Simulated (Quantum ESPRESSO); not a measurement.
# KClO3: valence-band photoemission, part 11 of 11

What would valence photoemission of KClO3 look like, and what sets its shape?

Quantum ESPRESSO 7.5; DFT, PBEsol, plane waves, ultrasoft GBRV pseudopotentials, scalar-relativistic (the session's first sound run).

So far. Step 9 (With LDA: bands): At this level the gap is 5.07 eV on the path. Step 10 (Other settings: self-consistent run: ecutrho = 320.0 …): Against step 2 (now other density grid and other mixing), the free energy moves by -0.1 meV an atom and the gap on the k-mesh stays at 5.14 eV.

## Step 12: Projected DOS and spectra: ecutrho = 320.0, mixing_beta = 0.7 and mixing_mode = "TF"

Level of this step: DFT, PBEsol, plane waves, ultrasoft GBRV pseudopotentials, scalar-relativistic; changed: ecutrho = 320.0, mixing_beta = 0.7, mixing_mode = "TF" (Quantum ESPRESSO).

projwfc.x splits the states by atom and shell, which the spectra need, since each shell has its own cross section.

Contents of projwfc.in:

```
&projwfc
  prefix = 'pes'
  outdir = './tmp'
  filpdos = 'pes'
  ngauss = 0
  degauss = 0.00735
  DeltaE = 0.05
  Emin = -23.27
  Emax = 18.73
/
```

Started as:

```sh
OMP_NUM_THREADS=1 mpirun -n 4 projwfc.x -nk 4 -in projwfc.in > projwfc.out
```

Output:

```text
[banner, memory and clock lines left out]
Program PROJWFC v.7.5 starts

          URL

     ./tmp/pes.save/

     IMPORTANT: XC functional enforced from input :
     Exchange-correlation= PBESOL
                           (   1   4  10   8   0   0   0)
     Any further DFT definition will be discarded
     Please, verify this is what you really want

     G-vector sticks info

     negative rho (up, down):  9.067E-03 0.000E+00

     Gaussian broadening (read from input): ngauss,degauss=   0    0.007350

     Calling projwave ....

  Problem Sizes
  natomwfc =           24
  nbnd     =           31
  nkstot   =          116
  npwx     =         2591
  nkb      =           75

     Atomic states used for projection
     (read from pseudopotential files):

     state #   1: atom   1 (K  ), wfc  1 (l=0 m= 1)
     state #   2: atom   1 (K  ), wfc  2 (l=1 m= 1)
     state #   3: atom   1 (K  ), wfc  2 (l=1 m= 2)
     state #   4: atom   1 (K  ), wfc  2 (l=1 m= 3)
     state #   5: atom   1 (K  ), wfc  3 (l=0 m= 1)
     state #   6: atom   1 (K  ), wfc  4 (l=1 m= 1)
     state #   7: atom   1 (K  ), wfc  4 (l=1 m= 2)
     state #   8: atom   1 (K  ), wfc  4 (l=1 m= 3)
     state #   9: atom   2 (Cl ), wfc  1 (l=0 m= 1)
     state #  10: atom   2 (Cl ), wfc  2 (l=1 m= 1)
     state #  11: atom   2 (Cl ), wfc  2 (l=1 m= 2)
     state #  12: atom   2 (Cl ), wfc  2 (l=1 m= 3)
     state #  13: atom   3 (O  ), wfc  1 (l=0 m= 1)
     state #  14: atom   3 (O  ), wfc  2 (l=1 m= 1)
     state #  15: atom   3 (O  ), wfc  2 (l=1 m= 2)
     state #  16: atom   3 (O  ), wfc  2 (l=1 m= 3)
     state #  17: atom   4 (O  ), wfc  1 (l=0 m= 1)
     state #  18: atom   4 (O  ), wfc  2 (l=1 m= 1)
     state #  19: atom   4 (O  ), wfc  2 (l=1 m= 2)
     state #  20: atom   4 (O  ), wfc  2 (l=1 m= 3)
     state #  21: atom   5 (O  ), wfc  1 (l=0 m= 1)
     state #  22: atom   5 (O  ), wfc  2 (l=1 m= 1)
     state #  23: atom   5 (O  ), wfc  2 (l=1 m= 2)
     state #  24: atom   5 (O  ), wfc  2 (l=1 m= 3)

 k =   0.0000000000  0.0000000000  0.0000000000
==== e(   1) =   -25.44112 eV ====
     psi = 0.987*[#   1]+0.012*[#   5]
    |psi|^2 = 1.000
==== e(   2) =   -21.90579 eV ====
     psi = 0.416*[#   9]+0.110*[#  13]+0.110*[#  17]+0.110*[#  21]+0.087*[#   5]
          +0.039*[#  16]+0.029*[#  19]+0.029*[#  23]+0.026*[#  10]+0.010*[#  20]
          +0.010*[#  24]+0.005*[#  14]+0.005*[#  18]+0.005*[#  22]+0.003*[#   1]

    |psi|^2 = 0.994
==== e(   3) =   -16.73493 eV ====
     psi = 0.234*[#  13]+0.234*[#  17]+0.234*[#  21]+0.117*[#  11]+0.117*[#  12]
          +0.013*[#  16]+0.010*[#  19]+0.010*[#  23]+0.004*[#  20]+0.004*[#  24]
          +0.003*[#  14]+0.003*[#  18]+0.003*[#  22]
    |psi|^2 = 0.987
==== e(   4) =   -16.73493 eV ====
     psi = 0.234*[#  13]+0.234*[#  17]+0.234*[#  21]+0.117*[#  11]+0.117*[#  12]
          +0.013*[#  16]+0.010*[#  19]+0.010*[#  23]+0.004*[#  20]+0.004*[#  24]
          +0.003*[#  14]+0.003*[#  18]+0.003*[#  22]
    |psi|^2 = 0.987
==== e(   5) =    -9.00180 eV ====
     psi = 0.942*[#   2]+0.013*[#   6]+0.009*[#   9]+0.007*[#  13]+0.007*[#  17]
          +0.007*[#  21]+0.005*[#  16]+0.004*[#  19]+0.004*[#  23]+0.002*[#   5]
          +0.001*[#  20]+0.001*[#  24]
    |psi|^2 = 1.000
==== e(   6) =    -8.96528 eV ====
     psi = 0.490*[#   3]+0.490*[#   4]+0.006*[#   7]+0.006*[#   8]+0.002*[#  15]
          +0.001*[#  20]+0.001*[#  24]
    |psi|^2 = 1.000
==== e(   7) =    -8.96528 eV ====
     psi = 0.490*[#   3]+0.490*[#   4]+0.006*[#   7]+0.006*[#   8]+0.002*[#  15]
          +0.001*[#  20]+0.001*[#  24]
    |psi|^2 = 1.000
==== e(   8) =    -8.43004 eV ====
     psi = 0.272*[#   9]+0.144*[#  13]+0.144*[#  17]+0.144*[#  21]+0.064*[#  10]
          +0.038*[#   5]+0.038*[#   2]+0.036*[#  16]+0.027*[#  19]+0.027*[#  23]
          +0.015*[#  14]+0.015*[#  18]+0.015*[#  22]+0.009*[#  20]+0.009*[#  24]
          +0.001*[#   1]+0.001*[#   6]
    |psi|^2 = 0.998
==== e(   9) =    -4.82246 eV ====
     psi = 0.551*[#  10]+0.076*[#  16]+0.057*[#  19]+0.057*[#  23]+0.053*[#   5]
          +0.035*[#  14]+0.035*[#  18]+0.035*[#  22]+0.019*[#  20]+0.019*[#  24]
          +0.018*[#   9]+0.009*[#  13]+0.009*[#  17]+0.009*[#  21]+0.005*[#   2]
          +0.001*[#   1]
    |psi|^2 = 0.990
==== e(  10) =    -4.59281 eV ====
     psi = 0.122*[#  11]+0.122*[#  12]+0.101*[#  16]+0.085*[#  19]+0.085*[#  23]
          +0.076*[#  13]+0.076*[#  17]+0.076*[#  21]+0.052*[#  20]+0.052*[#  24]
          +0.035*[#  15]+0.035*[#  14]+0.035*[#  18]+0.035*[#  22]+0.001*[#   3]
          +0.001*[#   4]
    |psi|^2 = 0.989
==== e(  11) =    -4.59281 eV ====
     psi = 0.122*[#  11]+0.122*[#  12]+0.101*[#  16]+0.085*[#  19]+0.085*[#  23]
          +0.076*[#  13]+0.076*[#  17]+0.076*[#  21]+0.052*[#  20]+0.052*[#  24]
          +0.035*[#  15]+0.035*[#  14]+0.035*[#  18]+0.035*[#  22]+0.001*[#   3]
          +0.001*[#   4]
    |psi|^2 = 0.989
==== e(  12) =    -0.40001 eV ====
     psi = 0.209*[#  15]+0.158*[#  20]+0.158*[#  24]+0.101*[#  14]+0.101*[#  18]
          +0.101*[#  22]+0.057*[#  19]+0.057*[#  23]+0.006*[#  16]
    |psi|^2 = 0.954
==== e(  13) =    -0.40001 eV ====
     psi = 0.209*[#  15]+0.158*[#  20]+0.158*[#  24]+0.101*[#  14]+0.101*[#  18]
          +0.101*[#  22]+0.057*[#  19]+0.057*[#  23]+0.006*[#  16]
    |psi|^2 = 0.954
==== e(  14) =     0.64323 eV ====
     psi = 0.140*[#  14]+0.140*[#  18]+0.140*[#  22]+0.139*[#  16]+0.113*[#  19]
          +0.113*[#  23]+0.063*[#  20]+0.063*[#  24]+0.038*[#  15]+0.006*[#  11]
          +0.006*[#  12]+0.003*[#   7]+0.003*[#   8]+0.001*[#   3]+0.001*[#   4]

    |psi|^2 = 0.970
==== e(  15) =     0.64323 eV ====
     psi = 0.140*[#  14]+0.140*[#  18]+0.140*[#  22]+0.139*[#  16]+0.113*[#  19]
          +0.113*[#  23]+0.063*[#  20]+0.063*[#  24]+0.038*[#  15]+0.006*[#  11]
[...]
|psi|^2 = 0.970
==== e(  16) =     1.38281 eV ====
     psi = 0.253*[#  14]+0.253*[#  18]+0.253*[#  22]+0.068*[#  10]+0.065*[#   5]
[...]
|psi|^2 = 0.958
[...]
psi = 0.332*[#  15]+0.249*[#  20]+0.249*[#  24]+0.083*[#  19]+0.083*[#  23]

[...]
+0.007*[#  19]+0.007*[#  23]+0.002*[#  20]+0.002*[#  24]
[...]
+0.005*[#   8]
[...]
+0.005*[#   8]
[...]
+0.096*[#   5]+0.045*[#   6]+0.035*[#  20]+0.035*[#  24]
[...]
psi = 0.004*[#   7]+0.004*[#   8]
[...]
psi = 0.004*[#   7]+0.004*[#   8]
[...]
+0.001*[#  18]+0.001*[#  22]
[...]
+0.001*[#  18]+0.001*[#  22]
[...]
+0.002*[#  20]+0.002*[#  24]+0.002*[#  15]
[...]
+0.002*[#   6]+0.001*[#   7]+0.001*[#   8]
[...]
+0.004*[#   8]
[...]
+0.003*[#   8]
[...]
+0.001*[#  19]+0.001*[#  22]+0.001*[#  23]
[...]
psi = 0.015*[#   7]+0.015*[#   8]
[...]
+0.002*[#  22]
[...]
+0.001*[#  21]
[...]
+0.001*[#  18]+0.001*[#  22]
[...]
+0.003*[#  20]+0.003*[#  24]+0.001*[#  11]+0.001*[#  12]
[...]
+0.001*[#  17]+0.001*[#  21]
[...]
k =   0.0000000000 -0.1796114408  0.0994995440
[...]
+0.005*[#  18]+0.005*[#  22]+0.002*[#   1]
[...]
+0.001*[#   7]+0.001*[#   8]
[...]
+0.003*[#  14]+0.003*[#  18]+0.003*[#  22]
[...]
+0.001*[#  15]
[...]
+0.001*[#   8]+0.001*[#   9]
[...]
+0.001*[#  20]+0.001*[#  24]
[...]
+0.006*[#   2]+0.002*[#   3]+0.002*[#   4]
[...]
+0.035*[#  14]+0.035*[#  18]+0.035*[#  22]+0.034*[#  15]
[...]
+0.001*[#   4]+0.001*[#   7]+0.001*[#   8]
[...]
+0.001*[#  10]+0.001*[#  13]+0.001*[#  17]+0.001*[#  21]
[...]
+0.006*[#  12]+0.003*[#   7]+0.003*[#   8]
[...]
+0.002*[#  13]+0.002*[#  17]+0.002*[#  21]
[...]
+0.001*[#  18]+0.001*[#  22]+0.001*[#   1]
[...]
+0.002*[#  22]+0.001*[#  19]+0.001*[#  23]
[...]
k =   0.0000000000 -0.2694171612  0.1492493161
[...]
+0.002*[#   7]+0.002*[#   8]
[...]
+0.002*[#   8]+0.001*[#   9]
[...]
+0.001*[#  20]+0.001*[#  24]
[...]
+0.007*[#  20]+0.007*[#  24]+0.003*[#   7]+0.003*[#   8]
[...]
+0.035*[#  14]+0.035*[#  18]+0.035*[#  22]+0.032*[#  15]
[...]
+0.002*[#  10]+0.001*[#  13]+0.001*[#  17]+0.001*[#  21]
[...]
k =   0.0000000000 -0.3592228817  0.1989990881
[...]
+0.005*[#  18]+0.005*[#  22]
[...]
+0.006*[#  24]+0.005*[#   5]+0.002*[#   7]+0.002*[#   8]
[...]
+0.036*[#  14]+0.036*[#  18]+0.036*[#  22]+0.031*[#  15]
[...]
+0.005*[#   7]+0.005*[#   8]+0.003*[#  10]+0.002*[#   9]
[...]
+0.014*[#  12]+0.006*[#  14]+0.006*[#  18]+0.006*[#  22]
[...]
k =   0.0000000000  0.4490286021 -0.2487488601
[...]
psi = 0.996*[#   1]+0.001*[#   5]
[...]
k =  -0.0777740353 -0.0449028602  0.0994995440
[...]
k =  -0.0777740353 -0.1347085806  0.1492493161
[...]
k =  -0.0777740353 -0.2245143010  0.1989990881
[...]
psi = 0.972*[#   1]+0.018*[#   6]+0.004*[#   7]+0.004*[#   8]
[...]
k =  -0.0777740353 -0.3143200214  0.2487488601
[...]
psi = 0.981*[#   1]+0.011*[#   6]+0.003*[#   7]+0.003*[#   8]
[...]
k =  -0.0777740353  0.4939314623 -0.1989990881
[...]
psi = 0.986*[#   1]+0.004*[#   6]+0.003*[#   7]+0.003*[#   8]
[...]
+0.041*[#  16]+0.040*[#  19]+0.040*[#  23]+0.03
[... cut ...]
.001*[#  11]+0.001*[#  12]

[...]
+0.017*[#   8]+0.005*[#   5]+0.003*[#   6]+0.002*[#  10]
[...]
+0.002*[#  14]+0.002*[#  18]+0.002*[#  22]+0.001*[#  15]
[...]
+0.004*[#  21]+0.002*[#  14]+0.002*[#  18]+0.002*[#  22]
[...]
+0.002*[#   6]+0.001*[#   7]+0.001*[#   8]+0.001*[#  10]
[...]
+0.003*[#  20]+0.003*[#  24]+0.002*[#  15]
[...]
+0.001*[#  14]+0.001*[#  18]+0.001*[#  22]
[...]
+0.003*[#  10]+0.002*[#  15]+0.001*[#   9]
[...]
k =   0.6221922822  0.3592228817 -0.3482484042
[...]
+0.002*[#   6]+0.001*[#   9]
[...]
+0.002*[#  19]+0.002*[#  23]
[...]
+0.001*[#   3]+0.001*[#   4]
[...]
+0.006*[#   8]+0.002*[#   3]+0.002*[#   4]
[...]
+0.016*[#  16]+0.003*[#   3]+0.003*[#   4]
[...]
+0.011*[#  12]+0.005*[#   7]+0.005*[#   8]
[...]
+0.001*[#  16]
[...]
+0.018*[#   8]
[...]
+0.001*[#   9]
[...]
+0.002*[#  17]+0.002*[#  21]
[...]
+0.002*[#  18]+0.002*[#  22]
[...]
+0.003*[#  20]+0.003*[#  24]+0.002*[#  15]+0.002*[#   9]
[...]
psi = 0.003*[#   7]+0.003*[#   8]
[...]
+0.002*[#  13]+0.002*[#  17]+0.002*[#  21]
[...]
+0.001*[#  22]
[...]
+0.001*[#  16]
[...]
+0.002*[#  16]+0.002*[#  19]+0.002*[#  23]
[...]
+0.004*[#  11]+0.004*[#  12]
[...]
k =   0.6221922822  0.2694171612 -0.2984986321
[...]
+0.004*[#   8]
[...]
+0.003*[#  22]
[...]
+0.003*[#  22]
[...]
+0.004*[#  20]+0.004*[#  24]+0.003*[#   7]+0.003*[#   8]
[...]
+0.001*[#  20]+0.001*[#  24]
    |psi|^2 = 1.000
==== e(   7) =    -9.01095 eV ====
     psi = 0.489*[#   3]+0.489*[#   4]+0.008*[#   2]+0.003*[#  15]+0.002*[#  20]
          +0.002*[#  24]+0.001*[#  19]+0.001*[#  23]+0.001*[#  16]
    |psi|^2 = 1.000
==== e(   8) =    -8.67779 eV ====
     psi = 0.212*[#   2]+0.158*[#   9]+0.095*[#  13]+0.095*[#  17]+0.095*[#  21]
[...]
|psi|^2 = 0.999
==== e(   9) =    -4.57582 eV ====
     psi = 0.350*[#  10]+0.089*[#  16]+0.069*[#  19]+0.069*[#  23]+0.048*[#  14]
[...]
+0.002*[#   4]+0.002*[#   9]
    |psi|^2 = 0.987
==== e(  10) =    -4.24683 eV ====
     psi = 0.105*[#  16]+0.103*[#  10]+0.089*[#  11]+0.089*[#  12]+0.086*[#  19]
[...]
+0.015*[#   6]+0.004*[#   2]+0.004*[#   9]+0.003*[#   7]+0.003*[#   8]

    |psi|^2 = 0.989
==== e(  11) =    -4.15625 eV ====
     psi = 0.116*[#  16]+0.109*[#  11]+0.109*[#  12]+0.096*[#  19]+0.096*[#  23]
          +0.075*[#  13]+0.075*[#  17]+0.075*[#  21]+0.055*[#  20]+0.055*[#  24]
          +0.034*[#  15]+0.026*[#  14]+0.026*[#  18]+0.026*[#  22]+0.004*[#   7]
          +0.004*[#   8]+0.003*[#  10]+0.001*[#   3]+0.001*[#   4]
    |psi|^2 = 0.988
==== e(  12) =    -0.76976 eV ====
     psi = 0.207*[#  15]+0.159*[#  20]+0.159*[#  24]+0.081*[#  14]+0.081*[#  18]
          +0.081*[#  22]+0.062*[#  19]+0.062*[#  23]+0.018*[#   5]+0.014*[#  16]
          +0.010*[#   7]+0.010*[#   8]+0.005*[#   6]+0.003*[#   3]+0.003*[#   4]

    |psi|^2 = 0.960
==== e(  13) =    -0.65322 eV ====
     psi = 0.210*[#  15]+0.162*[#  20]+0.162*[#  24]+0.079*[#  14]+0.079*[#  18]
          +0.079*[#  22]+0.064*[#  19]+0.064*[#  23]+0.016*[#   7]+0.016*[#   8]
          +0.016*[#  16]+0.004*[#   3]+0.004*[#   4]+0.001*[#  11]+0.001*[#  12]

    |psi|^2 = 0.958
==== e(  14) =     0.76210 eV ====
     psi = 0.163*[#  14]+0.163*[#  18]+0.163*[#  22]+0.114*[#  16]+0.092*[#  19]
          +0.092*[#  23]+0.048*[#  20]+0.048*[#  24]+0.026*[#  15]+0.019*[#   6]
          +0.011*
```

The job ended after 2.3 s (4 MPI ranks of Arm Neoverse V1, shared host).

Numbers from this step:

| Property | Result |
| --- | --- |
| gap from the DOS mesh | 5.141 eV |
| share of occupied states in no projected shell | 0.0139 of the occupied states in the window |

The gap from the DOS mesh moves by 0.00 eV at most against the base run, so this change doesn't matter for them.

## Step 13: Other settings: self-consistent run

The geometry of step 2 again, with the cutoff, the density grid and the solver changed.

This step: DFT, PBEsol, plane waves, ultrasoft GBRV pseudopotentials, scalar-relativistic; changed: ecutwfc = 30, diagonalization = "ppcg" (Quantum ESPRESSO 7.5).

Other settings are tried.

Contents of scf.in:

```
&control
  calculation = 'scf'
  prefix = 'pes'
  outdir = './tmp'
  pseudo_dir = './pp'
  tprnfor = .true.
  tstress = .true.
/
&system
  ibrav = 0
  nat = 5
  ntyp = 3
  ecutwfc = 30.0
  ecutrho = 150.0
  occupations = 'smearing'
  nbnd = 31
  smearing = 'fd'
  degauss = 0.00147
/
&electrons
  conv_thr = 3e-08
  mixing_beta = 0.5
  electron_maxstep = 120
  diagonalization = 'ppcg'
/
ATOMIC_SPECIES
K 39.0983 k_pbesol_v1.4.uspp.F.UPF
Cl 35.4500 cl_pbesol_v1.4.uspp.F.UPF
O 15.9990 o_pbesol_v1.2.uspp.F.UPF
CELL_PARAMETERS angstrom
 2.912008200 1.681248718 3.034903401
 -2.912008200 1.681248718 3.034903401
 0.000000000 -3.362497436 3.034903401
ATOMIC_POSITIONS crystal
K 0.981463000 0.981463000 0.981463000
Cl 0.489136000 0.489136000 0.489136000
O 0.412752000 0.412752000 0.828861000
O 0.412752000 0.828861000 0.412752000
O 0.828861000 0.412752000 0.412752000
K_POINTS automatic
6 6 6 0 0 0
```

Started as:

```sh
OMP_NUM_THREADS=1 mpirun -n 4 pw.x -nk 4 -in scf.in > scf.out
```

Output:

```text
[banner, memory and clock lines left out]
Program PWSCF v.7.5 starts

          URL

 %%%%%%%%%%%%%%%%%%%%%%%%%%%%%%%%%%%%%%%%%%%%%%%%%%%%%%%%%%%%%%%%%%%%%%%%%%%%%%
     Error in routine iosys (1):
     PPCG diagonalization not supported anymore (Dec. 2024)
 %%%%%%%%%%%%%%%%%%%%%%%%%%%%%%%%%%%%%%%%%%%%%%%%%%%%%%%%%%%%%%%%%%%%%%%%%%%%%%

     stopping ...
MPI_ABORT was invoked on rank 1 in communicator MPI_COMM_WORLD
  Errorcode: 1

NOTE: invoking MPI_ABORT causes Open MPI to kill all MPI processes.
You may or may not see output from other processes, depending on
exactly when Open MPI kills them.

"abort". This may have caused other processes in the application to be
terminated by signals sent by prterun (as reported here).
```

Run time: 0.75 s. Hardware: 4 MPI ranks.

The input was rejected at the start.

## Step 14: Results

| Quantity | Value |
| --- | --- |
| least gap on the mesh and the path | 5.14 eV |
| strongest listed peak within 13 eV of the zero, at 1486.7 eV | 11.1 eV binding, mostly K 3p |
| strongest listed peak within 13 eV of the zero, at 21.2 eV | 1.5 eV binding, mostly O 2p |
| PBEsol | gap 5.14 eV, highest Al Kα peak within 13 eV at 11.1 eV (K 3p) |
| LDA | gap 5.07 eV, highest Al Kα peak within 13 eV at 11.0 eV (K 3p) |
| other settings | gap 5.14 eV, highest Al Kα peak within 13 eV at 11.1 eV (K 3p) |

What this shows: KClO3 is an insulator or semiconductor at the base level (gap 5.14 eV), and its valence spectrum changes with photon energy as the shells' cross sections do. At 21.2 eV the valence spectrum has its highest listed peaks within 9.25 eV at 0.5 eV (O 2p), 1.5 eV (O 2p), 2.7 eV (O 2p) and 6.4 eV (O 2p). At 1486.7 eV the valence spectrum has its highest listed peaks within 13 eV at 6.4 eV (O 2s) and 11.1 eV (K 3p). The shell named is the one with most of the intensity, cross sections included, not always the one with most states there. In the main run, from 1486.7 eV towards hard X-rays the Cl 3s share grows by 14 points, as its cross section falls more slowly with photon energy than those of the shells it gains on. With LDA, the gap moves from 5.14 to 5.07 eV. With LDA, the gap on the path moves from 5.14 to 5.07 eV. At 21.2 eV the area is led by O 2p (86 %), at 5950 eV by O 2s (40 %), a shell that the model's window at 21.2 eV leaves out. These are Kohn–Sham levels; self-energy shifts and satellites are missing. Each run has its own recipe for the spectra (widths, photon energies, in some runs the light), so peak heights and places can differ between runs for that reason too. The structure comes from a computed Materials Project entry, not from a measurement. Semilocal Kohn–Sham gaps are too small as a rule.

[Logs are printed without paths, hosts, clocks, repeated set-up lines and the standing remarks that a program may print on its own settings, such as how far it seeks lower states.]

[Hosts, paths, dates, database ids (printed as entryN), source tags and the programs' standing remarks are cut or masked in the printed files.]

[Maps of the electrostatic potential energy from the unnamed code leave out the sawtooth potential of an applied field or a dipole correction, so their vacuum need not be flat; work functions include it.]

[Peak lists hold at most the 14 tallest peaks of each spectrum; further lines can be left out.]
